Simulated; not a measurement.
# A single-oscillator fit to the computed refractive index of rhombohedral MoS₂, field along z

Rhombohedral MoS₂ is a layered crystal without an inversion centre, which makes it a candidate for frequency conversion. A designer of such a device needs the refractive index and the group index at several wavelengths, often from only a few known points. Here two values of the computed dielectric function, for a field along z (across the layers), fix one oscillator, which then predicts the index elsewhere below the edge. The first attempt at the oscillator energy contains an error; it is left standing until a check exposes it, and is then corrected.

## From the absorption spectrum to one oscillator

The starting point is the Kramers–Kronig relation. Below the absorption edge ε₂ = 0, so n² = ε₁ and

n² − 1 = (2/π) ∫ E′ ε₂(E′) dE′ / (E′² − E²)

The essential approximation is to gather all the absorption into one sharp line at E₀, ε₂ = (π/2) E_d δ(E′ − E₀). This gives Wemple and DiDomenico's form,

n² − 1 = E_d E₀ / (E₀² − E²)

whose reciprocal is a straight line in E²:

y = 1/(n² − 1) = y₀ − sE², with y₀ = E₀/E_d and s = 1/(E₀E_d)

To see what E₀ means, let M₋ₖ = (2/π) ∫ ε₂ E′⁻ᵏ dE′. For the true spectrum,

n² − 1 = M₋₁ + M₋₃E² + M₋₅E⁴ + …

Matching the first two terms gives E₀² = M₋₁/M₋₃. The oscillator's third coefficient is then M₋₃²/M₋₁, which by the Cauchy–Schwarz inequality is smaller than M₋₅ for any spectrum of finite width. To this order the true y therefore bends downwards against E², and a straight line through two of its points lies above it on either side of them. The predicted index should be too low both at zero energy and nearer the edge.

## The two input points

| quantity | symbol | value | unit | origin |
| --- | --- | --- | --- | --- |
| origin of the cell | cell | measured (diffraction) | – | structure |
| k-point mesh of the sum over transitions (the ground-state density came from a 8×8×8 mesh) | k | 12×12×12 | – | setting of the run |
| least direct gap | E_g^dir | 1.709 | eV | computed [1] |
| first photon energy | E_a | 0.45 | eV | chosen condition |
| ε₁ there | ε_a | 9.6789 | – | computed [1] |
| second photon energy | E_b | 0.85 | eV | chosen condition |
| ε₁ there | ε_b | 9.8822 | – | computed [1] |
| photon energy of the prediction | E_c | 1.25 | eV | chosen condition |
| least gap (indirect), without dipole strength at fixed ions | E_g^ind | 1.025 | eV | computed [1] |
| static constant from the field response, local fields included | ε_LF | 6.307 | – | computed [2] |
| k-point mesh of the run with local fields | k_LF | 11×11×11 | – | setting of the run |

[1] Computed: unnamed code, DFT, PBE, plane-wave PAW, default files, scalar-relativistic, independent-particle optical response without local fields.

[2] Computed: unnamed code, DFT, PBE, plane-wave PAW, default files, scalar-relativistic, static field response by perturbation theory with local fields.

Constants: hc = 1239.8 eV nm.

The starting structures of one or more of the runs came from the Crystallography Open Database.

The reciprocals at the two energies are

y_a = 1/(9.6789 − 1) = 0.11522

y_b = 1/(9.8822 − 1) = 0.11258

The slope and intercept follow:

s = (0.11522 − 0.11258)/(0.85² − 0.45²) = 0.002640/0.5200 = 0.005077 eV⁻²

y₀ = 0.11522 + 0.005077 × 0.45² = 0.11625

## The oscillator energy, first attempt

E₀² is the intercept divided by the slope. Since y_a − y_b is a small difference of rounded numbers, the ratio is written out in the original inputs, with n_a = √9.6789 and n_b = √9.8822:

E₀² = E_a² + (E_b² − E_a²) × [1/(n_a − 1)] / [1/(n_a − 1) − 1/(n_b − 1)]

E₀ = 5.87 eV

An oscillator fitted to two points must pass through both. If it is made to pass through the first, the law requires n² − 1 to rise towards the second by the fraction

(E_b² − E_a²)/(E₀² − E_b²)

With E₀ = 5.87 eV the denominator is about 34 eV², and the rise is about 1.5 %. The inputs rise by 9.8822 − 9.6789 = 0.2033 on a value near 8.7, or about 2.3 %. The curve misses the second point.

## The fault and its repair

The written-out ratio uses n − 1, but the oscillator law holds for the susceptibility n² − 1 = (n − 1)(n + 1). The factor n + 1 also grows with photon energy. Leaving it out removes part of the dispersion, and weaker dispersion looks like a more distant oscillator. The slope and intercept found earlier were formed correctly and can be used directly:

E₀ = √(y₀/s) = √(0.11625/0.005077) = 4.79 eV

E_d = 1/√(y₀s) = 1/√(0.11625 × 0.005077) = 41.2 eV

The same check now gives a rise of 0.52/22, about 2.3 %, as it should. The oscillator lies at

E₀/E_g^dir = 4.79/1.709 = 2.80

times the least direct gap.

## Predictions

The static electronic limit is

n²(0) = 1 + 1/y₀ = 1 + 1/0.11625 = 9.602

At E_c = 1.25 eV, a wavelength of 1239.8/1.25 = 991.8 nm,

y₀ − sE_c² = 0.11625 − 0.007933 = 0.1083

n_c = √(1 + 1/(0.11625 − 0.005077 × 1.25²)) = 3.199

Differentiating n² − 1 = 1/y gives the group index:

n_g = n + E dn/dE = n + (n² − 1)² sE²/n

n_g = 3.199 + (3.199² − 1)² × 0.005077 × 1.25²/3.199 = 3.410

| quantity | this estimate | held against | unit | estimate less reference |
| --- | --- | --- | --- | --- |
| index at the third energy, against the root of the computed ε₁ | 3.199 | 3.202 (a) | – | −0.0030 (−0.1 %) |
| group index, against a centred difference of the computed index curve | 3.410 | 3.438 (a) | – | −0.028 (−0.8 %) |
| static limit, against the computed ε∞ (independent particles) | 9.602 | 9.604 (a) | – | −0.0020 (−0.0 %) |
| oscillator energy, beside the highest peak of the computed ε₂ (a related, not identical, quantity) | 4.79 | 5.750 (a) | eV | −0.960 (−16.7 %) |

(a) Full calculation, as in [1].

## What the agreement is worth

The references come from the same PBE independent-particle spectrum as the inputs, so the comparison tests only the oscillator's shape. The static limit and the index pass almost exactly. The group index is 0.8 % low, but this understates the fault. The dispersive part alone, n_g − n, is 3.410 − 3.199, about 0.21, from the oscillator and 3.438 − 3.202, about 0.24, from the full curve, a shortfall of about a tenth. Its sign is the one derived above: transitions near the edge gain weight as the photon energy approaches them, and a single distant line cannot reproduce that.

The highest peak of ε₂, at 5.750 eV, is not a value that E₀ ought to match. The moments behind E₀ weight the spectrum by inverse powers of energy, which favours absorption below the main peak.

For the real crystal a much larger error lies in the inputs. With local fields included, the static constant is 6.307 instead of 9.604. The different k meshes could account for a per cent or two, not for a third. The rest comes from the local fields, which the independent-particle spectrum leaves out. They are strong here because a field across the layers builds up charge at their faces, which opposes it inside them. For a field along the layers, the same two kinds of calculation differ by only about 5 %. The static index falls from about 3.1 to about 2.5. The fitted E₀ and E_d cannot be repaired from this one number, because a static constant fixes only their ratio.

The PBE edge also lies too low, which exaggerates the dispersion at a given wavelength, while excitons, also omitted, return some strength towards the edge. Finally, 1.25 eV lies above the computed indirect gap, which is 1.025 eV on the ground-state mesh and about 0.1 eV less on a denser one. Transitions across that gap have no strength with the ions held fixed; in a real crystal, lattice vibrations allow weak absorption there once the photon energy exceeds the true indirect gap.

The oscillator with E₀ = 4.79 eV and E_d = 41.2 eV thus reproduces the computed index closely at zero energy and at 1.25 eV, both outside the fitted points, and is a fair guide to the group index, but it does not supply design values for light polarised across the layers.

The same law also gives the group-velocity dispersion, which governs the spreading of a short pulse. It depends on the curvature of the index as well as its slope, and would test more severely whether one line can stand for the whole absorption spectrum.

Wall times in the study that this comes from, which may hold more runs than are used here (PBE, MoS2, 3 atoms, cutoff 420 eV), all on 4 threads of Arm Neoverse V1, shared host:

| run | k-mesh | dense mesh | wall time |
| --- | --- | --- | --- |
| SCF and optical response | 8×8×8 | 12×12×12 | 49 s |
| dielectric response | 5×5×5 | – | 11 s |
| dielectric response | 6×6×6 | – | 18 s |
| dielectric response | 8×8×8 | – | 39 s |
| dielectric response | 11×11×11 | – | 95 s |
